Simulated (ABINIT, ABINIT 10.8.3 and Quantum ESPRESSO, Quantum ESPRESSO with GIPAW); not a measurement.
# BaO in space group Fm-3m: GIPAW and the converse approach side by side

Aim: the absolute shielding of each site of BaO in space group Fm-3m by linear response (GIPAW) and by the converse method, at several levels.

Program: ABINIT 10.8.3 and Quantum ESPRESSO with GIPAW. Level of theory: DFT, plane-wave PAW; levels as the steps name them. Results are calculated unless marked as measured.

The database entry behind the starting cell differs from later determinations by our own check (about 0.7 % short), so it need not match the best structure at ambient conditions.

### 1. The starting structure

The structure is cubic, space group Fm-3m (No. 225). The conventional cell has a = 5.500 Å, b = 5.500 Å, c = 5.500 Å, α = 90.00°, β = 90.00°, γ = 90.00°. Nearest to Ba lie 6 O at 2.75 Å. O has 6 Ba at 2.75 Å nearest. Farther neighbours and most contacts between anions are not listed.

### 2. GIPAW: ground state

The first road is linear response to a uniform field, which keeps the symmetry and yields every site at once.

A patched development version of Quantum ESPRESSO; PAW files made with ld1.x from the pslibrary 1.0.0 recipes.

Input file scf.in:

```
&control
  calculation = 'scf'
  prefix = 'x'
  outdir = './tmp/'
  pseudo_dir = './'
/
&system
  ibrav = 0
  nat = 2
  ntyp = 2
  ecutwfc = 55
  ecutrho = 330
  nbnd = 10
/
&electrons
  conv_thr = 1.0d-10
  mixing_beta = 0.7
  electron_maxstep = 100
/
ATOMIC_SPECIES
  Ba 137.327 Ba.pbe-spn-kjpaw_psl.1.0.0-gipaw.UPF
  O 15.999 O.pbe-n-kjpaw_psl.1.0.0-gipaw.UPF
CELL_PARAMETERS angstrom
  0.00000000 2.75000000 2.75000000
  2.75000000 0.00000000 2.75000000
  2.75000000 2.75000000 0.00000000
ATOMIC_POSITIONS crystal
  Ba 0.00000000 0.00000000 0.00000000
  O 0.50000000 0.50000000 0.50000000
K_POINTS automatic
  8 8 8 0 0 0
```

Launch:

```sh
> mpirun -np 4 pw.x -nk 4 -in scf.in > scf.out
```

Numbers of over 12 decimals in the logs are rounded to 6 here.

Log:

```text
[...]
as large as its charge; the limit is 4.5
     Functions over the limit replaced by smooth ones with the moment of the charge, as mend_augmentation asks: 4
     This moves results (see INPUT_PW). Waves and levels in the save fit builds from 8.0dev_s219 on
     using ibrav=0 with symmetry is DISCOURAGED, use correct ibrav instead

     bravais-lattice index     =            0
     lattice parameter (alat)  =       7.3493  a.u.
     unit-cell volume          =     280.6885 (a.u.)^3
     number of atoms/cell      =            2
     number of atomic types    =            2
     number of electrons       =        16.00
     number of Kohn-Sham states=           10
     kinetic-energy cutoff     =      55.0000  Ry
     charge density cutoff     =     330.0000  Ry
     scf convergence threshold =      1.0E-10
     mixing beta               =       0.7000
     number of iterations used =            8  plain     mixing
     Exchange-correlation= SLA-PW-PBX-PBC
                           (   1   4   3   4   0   0   0)
[...]
Ba               10.00   137.32700     Ba( 1.00)
     O                 6.00    15.99900     O ( 1.00)

     48 Sym. Ops., with inversion, found
[...]
number of k points=    29
[...]
Dense  grid:    28475 G-vectors     FFT dimensions: (  45,  45,  45)

     Smooth grid:    15473 G-vectors     FFT dimensions: (  36,  36,  36)

     Check: negative core charge=   -0.000002

     Initial potential from superposition of free atoms

     starting charge      15.9830, renormalised to      16.0000
     Starting wfcs are    9 atomic +    1 random wfcs

     Self-consistent Calculation

     iteration #  1     ecut=    55.00 Ry     beta= 0.70
     Davidson diagonalization with overlap
     ethr =  1.00E-02,  avg # of iterations =  6.3

     total energy              =    -477.37409893 Ry
     estimated scf accuracy    <       1.03567300 Ry

     iteration #  2     ecut=    55.00 Ry     beta= 0.70
     Davidson diagonalization with overlap
     ethr =  6.47E-03,  avg # of iterations =  6.1

     total energy              =    -477.12310279 Ry
     estimated scf accuracy    <       5.97632825 Ry

     iteration #  3     ecut=    55.00 Ry     beta= 0.70
     Davidson diagonalization with overlap
     ethr =  6.47E-03,  avg # of iterations =  5.1

     total energy              =    -478.05723760 Ry
     estimated scf accuracy    <       0.02189254 Ry

[...]
total energy              =    -478.05946397 Ry
[...]
iteration # 42     ecut=    55.00 Ry     beta= 0.70
     Davidson diagonalization with overlap
     ethr =  8.56E-13,  avg # of iterations =  4.9

     total energy              =    -478.05946397 Ry
     estimated scf accuracy    <          1.8E-10 Ry

     iteration # 43     ecut=    55.00 Ry     beta= 0.70
     Davidson diagonalization with overlap
     ethr =  8.56E-13,  avg # of iterations =  1.2

     The highest empty levels of an scf can be off by 1 eV or more

     End of self-consistent calculation
     [one-electron energies left out]

     highest occupied, lowest unoccupied level (ev):     8.9266   10.8626

!    total energy              =    -478.05946397 Ry
     total all-electron energy =    -16421.999329 Ry
     estimated scf accuracy    <          9.8E-11 Ry

     The total energy is the sum of the following terms:
     one-electron contribution =      -7.55413631 Ry
     hartree contribution      =      14.49825670 Ry
     xc contribution           =     -27.88825616 Ry
     ewald contribution        =     -72.57513316 Ry
     one-center paw contrib.   =    -384.54019503 Ry

     convergence has been achieved in  43 iterations
[...]
JOB DONE.
```

Run time: 21 s. Hardware: 4 MPI ranks of Arm Neoverse V1, shared host; peak memory 0.42 GiB.

### 3. GIPAW: response

Input file nmr.in:

```
&inputgipaw
  job = 'nmr'
  prefix = 'x'
  tmp_dir = './tmp/'
  restart_mode = 'from_scratch'
  verbosity = 'low'
  q_gipaw = 0.01
  spline_ps = .true.
  conv_threshold = 1.0d-11
  use_nmr_macroscopic_shape = .false.
  pawproj(1) = .true.
  pawproj(2) = .true.
/
```

Launch:

```sh
> mpirun -np 4 gipaw.x -in nmr.in > nmr.out
```

Log:

```text
[banner, memory and clock lines left out]
[a note of our patched build left out]

     Parallelizing q-star over 1 images

     IMPORTANT: XC functional enforced from input :
     Exchange-correlation= PBE
                           (   1   4   3   4   0   0   0)
     Any further DFT definition will be discarded
     Please, verify this is what you really want

     In Ba.pbe-spn-kjpaw_psl.1.0.0-gipaw.UPF the largest augmentation function (projectors 4 and 5, L = 2) is 15.9 times
     as large as its charge; the limit is 4.5
     Functions over the limit replaced by smooth ones with the moment of the charge, as in the saved run: 4

     Check: negative core charge=   -0.000002
[...]
projs nearly linearly dependent: l=0  n1,n2= 1, 2  s=  0.99046270
[...]
alpha_pv=     51.7832 eV

     spline_ps is .false., expect some extrapolation errors

     q-space interpolation up to    66.00 Rydberg

     GIPAW job: nmr
     NMR macroscopic correction: no
[...]
Computing the magnetic susceptibility     isolve=0    ethr=  0.1000E-10
     Starting from scratch
     k-point #    1 of    29      pool #  1    cpu time:       0.8
[...]
End of magnetic susceptibility calculation

     f-sum rule (1st term):
           -18.3641          0.0000          0.0000
             0.0000        -18.3641          0.0000
             0.0000          0.0000        -18.3641

     f-sum rule (2nd term):
             0.1359          0.0000          0.0000
             0.0000          0.1359          0.0000
             0.0000          0.0000          0.1359

     f-sum rule (should be   -18.2281):
           -18.2282          0.0000          0.0000
             0.0000        -18.2282          0.0000
             0.0000          0.0000        -18.2282

[... susceptibilities left out ...]
     Contributions to the NMR chemical shifts: -------------------------------

     Macroscopic shape contribution in ppm:                    0.00
             0.0000          0.0000          0.0000
             0.0000          0.0000          0.0000
             0.0000          0.0000          0.0000

     Core contribution in ppm:

     Atom  1  Ba  pos: (  0.000000  0.000000  0.000000)  core sigma:        6129.78
     Atom  2  O   pos: (  0.707107  0.707107  0.707107)  core sigma:         271.07

     Bare contribution in ppm:

     Atom  1  Ba  pos: (  0.000000  0.000000  0.000000)  bare sigma:          79.88
[...]
Atom  2  O   pos: (  0.707107  0.707107  0.707107)  bare sigma:        -145.10
[...]
Diamagnetic contribution in ppm:

     Atom  1  Ba  pos: (  0.000000  0.000000  0.000000)  dia sigma:         -38.79
[...]
Atom  2  O   pos: (  0.707107  0.707107  0.707107)  dia sigma:          16.80
[...]
Paramagnetic contribution in ppm:

     Atom  1  Ba  pos: (  0.000000  0.000000  0.000000)  para sigma:       -4160.93
[...]
Atom  2  O   pos: (  0.707107  0.707107  0.707107)  para sigma:        -398.18
[...]
Paramagnetic US occ-occ contribution in ppm:

     Atom  1  Ba  pos: (  0.000000  0.000000  0.000000)  para_oo sigma:          -9.06
[...]
Atom  2  O   pos: (  0.707107  0.707107  0.707107)  para_oo sigma:           2.36
[...]
Paramagnetic US L_R Q_R contribution in ppm:

     Atom  1  Ba  pos: (  0.000000  0.000000  0.000000)  para_lq sigma:        2421.90
[...]
Atom  2  O   pos: (  0.707107  0.707107  0.707107)  para_lq sigma:        -218.91
[...]
Total NMR chemical shifts in ppm: ---------------------------------------
     (adopting the Simpson convention for anisotropy and asymmetry)-----------

     Atom  1  Ba  pos: (  0.000000  0.000000  0.000000)  Total sigma:        4422.77
[...]
Ba      1    anisotropy:      0.00    eta:    0.0000
[...]
Atom  2  O   pos: (  0.707107  0.707107  0.707107)  Total sigma:        -471.94
[...]
O       2    anisotropy:      0.00    eta:    0.0000
[...]
```

Elapsed: 73 s, on 4 MPI ranks; peak memory 0.28 GiB.

### 4. Converse method: dipole on Ba1; PBE, zora 0, 22 Ha, 4×4×4 (4 shifts)

A nuclear dipole of one atomic unit is put on one atom. The ground state with the dipole is followed by the k-derivatives of the wave functions, and the induced orbital moment, with its sign turned, is the shielding tensor applied to the dipole's direction; the site's symmetry gives the rest. The dipole breaks time reversal, so the whole zone is sampled. JTH 2.0 datasets hold the cores' Lamb term.

Input file run.abi:

```
ndtset 2
acell 3*1.0 Angstrom
rprim
  0.00000000 2.75000000 2.75000000
  2.75000000 0.00000000 2.75000000
  2.75000000 2.75000000 0.00000000
natom 2
ntypat 2
znucl 56 8
typat 1 2
xred
  0.00000000 0.00000000 0.00000000
  0.50000000 0.50000000 0.50000000
pseudos "Ba_PBE_JTH.xml, O_PBE_JTH.xml"
ecut 22
pawecutdg 44
pawovlp -1
kptopt 3
ngkpt 4 4 4
nshiftk 4
shiftk 0.5 0.5 0.5  0.5 0 0  0 0.5 0  0 0 0.5
nband 8
occopt 1
nsym 1
symmorphi 0
istwfk *1
chkprim 0
chksymbreak 0
chksymtnons 0
optforces 0
optstress 0
pawcpxocc 2
usexcnhat 0
paral_atom 0
paral_kgb 0
prtden 0
prteig 0
prtebands 0
prtgsr 0
natnd 1
iatnd 1
atndlist 1 0 0
tolvrs1 1d-11
nstep1 50
rfddk2 1
rfdir2 1 1 1
iscf2 -3
getwfk2 -1
orbmag2 2
tolwfr2 1d-18
nstep2 30
prtwf2 0
```

Launch:

```sh
> abinit run.abi > log
```

Log:

```text
DATASET    1 : space group P1 (#  1); Bravais aP (primitive triclinic)
[...]
Values of the parameters that define the memory need for DATASET  1.
     intxc =       0    ionmov =       0      iscf =      17    lmnmax =      18
     lnmax =       6     mgfft =      32  mpssoang =       3    mqgrid =    3001
     natom =       2  nloc_mem =       2    nspden =       1   nspinor =       1
    nsppol =       1      nsym =       1    n1xccc =       1    ntypat =       2
    occopt =       1   xclevel =       2
       mpw =        1393          nfft =       32768          nkpt =         256
 PAW method is used; the additional fine FFT grid is defined by:
   mgfftf=        45    nfftf =     91125
[...]
DATASET    2 : space group P1 (#  1); Bravais aP (primitive triclinic)
[...]
Values of the parameters that define the memory need for DATASET  2 (RF).
     intxc =       0      iscf =      -3    lmnmax =      18     lnmax =       6
     mgfft =      32  mpssoang =       3    mqgrid =    3001     natom =       2
  nloc_mem =       2    nspden =       1   nspinor =       1    nsppol =       1
      nsym =       1    n1xccc =       1    ntypat =       2    occopt =       1
   xclevel =       2
      nfft =       32768          nkpt =         256
[...]
acell      1.8897261259E+00  1.8897261259E+00  1.8897261259E+00 Bohr
              amu      1.37327000E+02  1.59994000E+01
         atndlist      1.0000000000E+00  0.0000000000E+00  0.0000000000E+00
[...]
ecut      2.20000000E+01 Hartree
           getwfk1          0
           getwfk2         -1
            iatnd        1    0
             iscf1         17
             iscf2         -3
              ixc     -101130
           jdtset        1    2
     [kpt list left out]
           kptopt           3
         kptrlatt        4   -4    4     -4    4    4     -4   -4    4
[...]
natnd           1
            natom           2
            nband           8
           ndtset           2
            ngfft          32      32      32
          ngfftdg          45      45      45
             nkpt         256
            nstep1         50
            nstep2         30
             nsym           1
           ntypat           2
        nucdipmom      1.0000000000E+00  0.0000000000E+00  0.0000000000E+00
[...]
occ      2.000000  2.000000  2.000000  2.000000  2.000000  2.000000
[...]
optforces           0
        optstress           0
           orbmag1          0
           orbmag2          2
        pawcpxocc           2
        pawecutdg      4.40000000E+01 Hartree
          pawovlp     -1.0000000000E+00
[...]
rfddk1          0
            rfddk2          1
            rprim      0.0000000000E+00  2.7500000000E+00  2.7500000000E+00
[...]
shiftk      5.00000000E-01  5.00000000E-01  5.00000000E-01
          spgroup           1
        symmorphi           0
           tolvrs1     1.00000000E-11
           tolvrs2     0.00000000E+00
           tolwfr1     0.00000000E+00
           tolwfr2     1.00000000E-18
            typat      1  2
        usexcnhat           0
           useylm           1
     [wtk list left out]
[...]
xred      0.0000000000E+00  0.0000000000E+00  0.0000000000E+00
[...]
znucl       56.00000    8.00000
[...]
dimensions: {natom: 2, nkpt: 256, mband: 8, nsppol: 1, nspinor: 1, nspden: 1, mpw: 1393, }
cutoff_energies: {ecut:  22.0, pawecutdg:  44.0, }
electrons: {nelect:   1.60000000E+01, charge:   0.00000000E+00, occopt:   1.00000000E+00, tsmear:   1.00000000E-02, }
[...]
Unit cell volume ucvol=  2.8068854E+02 bohr^3
[...]
Coarse grid specifications (used for wave-functions):
[...]
Fine grid specifications (used for densities):
[...]
1.06045258E+03                                ecore*ucvol(ha*bohr**3)
[...]
solver: {iscf: 17, nstep: 50, nline: 4, wfoptalg: 10, }
tolerances: {tolvrs: 1.00E-11, }
[...]
ETOT  1  -42.133669631681    -4.213E+01 1.819E-01 3.518E+01
 ETOT  2  -42.132128458550     1.541E-03 2.991E-03 4.898E+01
 ETOT  3  -42.081246849452     5.088E-02 1.899E-03 2.041E+00
 ETOT  4  -42.082880649572    -1.634E-03 1.475E-04 1.061E+00
 ETOT  5  -42.081179906717     1.701E-03 5.331E-05 3.924E-02
 ETOT  6  -42.081272722798    -9.282E-05 3.766E-06 6.677E-03
 ETOT  7  -42.081265153239     7.570E-06 4.108E-07 5.572E-04
 ETOT  8  -42.081266396034    -1.243E-06 9.880E-08 6.031E-05
 ETOT  9  -42.081266341158     5.488E-08 2.308E-09 3.697E-05
 ETOT 10  -42.081266258916     8.224E-08 3.832E-09 3.965E-07
 ETOT 11  -42.081266261359    -2.443E-09 5.167E-11 2.079E-07
 ETOT 12  -42.081266261337     2.155E-11 1.179E-11 1.228E-08
 ETOT 13  -42.081266261357    -1.970E-11 6.421E-13 6.703E-10
 ETOT 14  -42.081266261358    -8.242E-13 2.402E-14 1.597E-11
 ETOT 15  -42.081266261358    -5.755E-13 6.547E-16 1.354E-11
 ETOT 16  -42.081266261358     6.750E-13 5.083E-16 1.439E-13

[...]
f-sum rule ratio=    1.1374684482E+00
 Expectation of eigenvalue derivatives (hartree) for nkpt= 256  k points:
  (in case of degenerate eigenvalues, averaged derivative)
 [levels by k-point left out]

 Nine components of 2nd-order total energy (hartree) are
 1,2,3: 0th-order hamiltonian combined with 1st-order wavefunctions
     kin0=   4.10050192E+01 eigvalue=   2.28192889E+00  local=  -2.55586876E+01  nclr dpl0=  -5.94513837E-07
 4,5,6: 1st-order hamiltonian combined with 1st and 0th-order wfs
     kin1=  -3.99068285E+01  Hartree=   0.00000000E+00     xc=   0.00000000E+00  nclr dpl1=  -7.14874480E-10
 7,8,9: eventually, occupation + non-local contributions
    edocc=   0.00000000E+00     enl0=   8.02523867E-01   enl1=   2.44088084E+00
 10: eventually, PAW "on-site" Hxc contribution: epaw1=   0.00000000E+00
 1-10 gives the relaxation energy (to be shifted if some occ is /=2.0)
   erelax=  -1.89351639E+01
 11 Contribution from 1st-order change of wavefunctions overlap
 eovl1 =  -2.02190068E-01
  No Ewald or frozen-wf contrib.: the relaxation energy is the total one
 2DEtotal=   -0.1893516391E+02 Ha. Also 2DEtotal=   -0.515252058699E+03 eV
    (  non-var. 2DEtotal :   -1.8935163907E+01 Ha)
[...]
symkpt : not enough symmetry to change the number of k points.

 Initialisation of the first-order wave-functions :
  ireadwf=   0
[...]
solver: {iscf: -3, nstep: 30, nline: 4, wfoptalg: 10, }
tolerances: {tolwfr: 1.00E-18, }
[...]
At SCF step   11   max residual=  9.98E-19 < tolwfr=  1.00E-18 =>converged.
[...]
----iterations are completed or convergence reached----
[...]
f-sum rule ratio=    1.1374684482E+00
 Expectation of eigenvalue derivatives (hartree) for nkpt= 256  k points:
  (in case of degenerate eigenvalues, averaged derivative)
 [levels by k-point left out]

 Nine components of 2nd-order total energy (hartree) are
 1,2,3: 0th-order hamiltonian combined with 1st-order wavefunctions
     kin0=   4.10050192E+01 eigvalue=   2.28192889E+00  local=  -2.55586876E+01  nclr dpl0=  -5.94513844E-07
 4,5,6: 1st-order hamiltonian combined with 1st and 0th-order wfs
     kin1=  -3.99068285E+01  Hartree=   0.00000000E+00     xc=   0.00000000E+00  nclr dpl1=  -7.14872947E-10
 7,8,9: eventually, occupation + non-local contributions
    edocc=   0.00000000E+00     enl0=   8.02523866E-01   enl1=   2.44088084E+00
 10: eventually, PAW "on-site" Hxc contribution: epaw1=   0.00000000E+00
 1-10 gives the relaxation energy (to be shifted if some occ is /=2.0)
   erelax=  -1.89351639E+01
 11 Contribution from 1st-order change of wavefunctions overlap
 eovl1 =  -2.02190068E-01
  No Ewald or frozen-wf contrib.: the relaxation energy is the total one
 2DEtotal=   -0.1893516391E+02 Ha. Also 2DEtotal=   -0.515252058715E+03 eV
    (  non-var. 2DEtotal :   -1.8935163907E+01 Ha)
[...]
symkpt : not enough symmetry to change the number of k points.

 Initialisation of the first-order wave-functions :
  ireadwf=   0
[...]
solver: {iscf: -3, nstep: 30, nline: 4, wfoptalg: 10, }
tolerances: {tolwfr: 1.00E-18, }
[...]
ETOT  2  -18.935053930483     -1.738E-02 8.301E-04 0.000E+00
 ETOT  3  -18.935162457377     -1.085E-04 5.953E-06 0.000E+00
 ETOT  4  -18.935163881709     -1.424E-06 2.232E-07 0.000E+00
 ETOT  5  -18.935163905628     -2.392E-08 1.858E-09 0.000E+00
 ETOT  6  -18.935163906070     -4.420E-10 8.617E-11 0.000E+00
 ETOT  7  -18.935163906078     -8.917E-12 6.941E-13 0.000E+00
 ETOT  8  -18.935163906079     -1.705E-13 3.618E-14 0.000E+00
 ETOT  9  -18.935163906079     -4.974E-14 3.169E-16 0.000E+00
 ETOT 10  -18.935163906079      3.908E-14 1.576E-17 0.000E+00
 ETOT 11  -18.935163906079     -1.776E-14 9.976E-19 0.000E+00

 At SCF step   11   max residual=  9.98E-19 < tolwfr=  1.00E-18 =>converged.
[...]
----iterations are completed or convergence reached----
[...]
f-sum rule ratio=    1.1374684481E+00
 Expectation of eigenvalue derivatives (hartree) for nkpt= 256  k points:
  (in case of degenerate eigenvalues, averaged derivative)
 [levels by k-point left out]

 Nine components of 2nd-order total energy (hartree) are
 1,2,3: 0th-order hamiltonian combined with 1st-order wavefunctions
     kin0=   4.10050192E+01 eigvalue=   2.28192889E+00  local=  -2.55586876E+01  nclr dpl0=  -5.94513852E-07
 4,5,6: 1st-order hamiltonian combined with 1st and 0th-order wfs
     kin1=  -3.99068285E+01  Hartree=   0.00000000E+00     xc=   0.00000000E+00  nclr dpl1=  -7.14868982E-10
 7,8,9: eventually, occupation + non-local contributions
    edocc=   0.00000000E+00     enl0=   8.02523867E-01   enl1=   2.44088084E+00
 10: eventually, PAW "on-site" Hxc contribution: epaw1=   0.00000000E+00
 1-10 gives the relaxation energy (to be shifted if some occ is /=2.0)
   erelax=  -1.89351639E+01
 11 Contribution from 1st-order change of wavefunctions overlap
 eovl1 =  -2.02190068E-01
  No Ewald or frozen-wf contrib.: the relaxation energy is the total one
 2DEtotal=   -0.1893516391E+02 Ha. Also 2DEtotal=   -0.515252058679E+03 eV
    (  non-var. 2DEtotal :   -1.8935163906E+01 Ha)
[...]
Orbital magnetic moment computed with DFPT derivative wavefunctions

 Orbital magnetic moment, Cartesian directions :
 -4.37891069E-03 -9.63528694E-10  1.14186247E-09

 Chern vector, Cartesian directions :
 -8.14461395E-07  1.77337110E-11 -1.02744653E-11

 Orbital magnetic moment, term-by-term breakdown :
     rho(1) CC :  -3.02090546E-03 -7.36581623E-10  9.95175591E-10
    rho(1) VV1 :   1.51893889E-04 -2.29480787E-12  7.89847007E-13
    rho(1) VV2 :   2.17616023E-06  7.62193777E-13  1.50522108E-12
     rho(0) NL :   7.10118589E-03 -2.66133946E-10  1.45581989E-10
   <L_R> terms :  -2.52737188E-03  4.07183104E-11 -1.19165780E-12
 <A0.An> terms :   4.39055702E-05  1.17802956E-15  1.47581593E-15
    Lamb terms :  -6.12979487E-03  0.00000000E+00  0.00000000E+00
 Chern vector, term-by-term breakdown :
  Ch CC :   1.19010328E-06  1.74138321E-11 -1.02896311E-11
 Ch vv1 :  -2.00456467E-06  3.19878877E-13  1.51657569E-14
 Ch vv2 :   8.47032947E-22 -3.81783122E-22 -7.51001893E-22
[...]
---- first-order wavefunction calculations are completed ----

 respfn : d/dk was computed, but no 2DTE, so no DDB output.

== END DATASET(S) ==

[key lines of the parts left out:]
Total energy DC (eV): -2.23432640977953E+05
```

Hardware: 1 thread.

Along the dipole the shielding is 4378.9 ppm. The Chern vector, which should vanish, has length 8.1e-07. In mesh series on salts like this, lengths over 2.5e-7 went with errors from several ppm on light ions to many hundreds on heavy ones, so the run counts as not converged.

(Part 1 of 2 ends here.)

[Banner, clock, file and dataset-listing lines were taken out of the logs.]

[Logs are printed without paths, hosts, clocks, repeated set-up lines and the standing remarks that a program may print on its own settings, such as how far it seeks lower states.]

[Hosts, paths, dates, database ids (printed as entryN), source tags and the programs' standing remarks are cut or masked in the printed files.]

[This study's Quantum ESPRESSO runs used a patched development version (8.0dev).]
